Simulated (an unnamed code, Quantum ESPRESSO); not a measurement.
## ZrO2 (001), tetragonal: biaxial strain and the free axis

A thin film takes the in-plane lattice of its substrate and is free along the normal. How do the free axis and the stress follow the misfit? The strained cell has c along the film normal; unstrained it is a = 3.5844 Å, b = 3.5844 Å, c = 5.1785 Å, α = 90.00°, β = 90.00°, γ = 90.00°, with 6 atoms. The symmetry of the cell is held, so distortions that would lower it, which this phase may prefer, aren't tested.

Calculated with the unnamed code, PBEsol, PAW files of the set soft_1, cutoff 600 eV, Fermi–Dirac smearing 0.02 eV, k-mesh 8×8×6, no spin polarisation, no spin-orbit coupling.

Relaxed positions at 0 %:

```csv
atom,x,y,z
Zr,0.0000,0.0000,0.0000
Zr,0.5000,0.5000,0.5000
O,0.0000,0.5000,0.2012
O,0.0000,0.5000,0.7012
O,0.5000,0.0000,0.2988
O,0.5000,0.0000,0.7988
```

```
ε∥ (%)   a (Å)   c (Å)  ε⊥ (%)  σ (GPa, tension positive)
    −3  3.4769  5.2589   1.553                     −18.64
    −2  3.5128  5.2286   0.967                     −12.07
    −1  3.5486  5.2020   0.453                      −5.86
     0  3.5844  5.1785   0.000                       0.00
     2  3.6561  5.1400  −0.744                      10.61
     3  3.6920  5.1235  −1.063                      15.39
```

**Question.** A film of this kind shows the reflection with d = c/4 at 2θ = 73.365° (Cu Kα1, λ = 1.5406 Å). What are its in-plane strain and stress?

Least squares with y = y0 + y1 ε + y2 ε² (ε in %) gives ε⊥ = −0.002 + (−0.4332) ε + (0.0275) ε² and σ = −0.01 + (5.671) ε + (−0.180) ε² GPa. The linear terms put the ratio of free to applied strain at −0.433 and the biaxial modulus at 567 GPa.

Bragg's law gives c = 4λ/(2 sin θ) = 5.1579 Å, so ε⊥ = −0.399 %. Solving the quadratic for the root near zero gives ε∥ = 0.98 % and σ = 5.37 GPa. The run was made at +1 % and its stress is 5.49 GPa.

With c as the unique axis, zero normal stress gives ε⊥/ε∥ = −2C13/C33 for relaxed atoms, so 2C13/C33 is about 0.43.

The negative ε² term means that the crystal stiffens in compression and softens in tension.

The same fit over all rows at other levels or in other programs gives the strain ratio = −0.433 with PBEsol (Quantum ESPRESSO, GBRV) and −0.432 with PBEsol (Quantum ESPRESSO, PseudoDojo).

Measured cost of this study's runs, whether or not they are used above (PBEsol, ZrO2, 6 atoms, k-mesh 8×8×6), on shared hosts:

| program | run | cutoff | hardware | runs | wall time |
| --- | --- | --- | --- | --- | --- |
| unnamed code | cell relaxation | 600 eV | 4 threads of Arm Neoverse V2 | 1 | 16 s |
| unnamed code | cell relaxation and bands | 600 eV | 4 threads of Arm Neoverse V2 | 7 | 8.2 to 18 s each |

[Logs are printed without paths, hosts, clocks, repeated set-up lines and the standing remarks that a program may print on its own settings, such as how far it seeks lower states.]

[This study's Quantum ESPRESSO runs used version 7.5.]
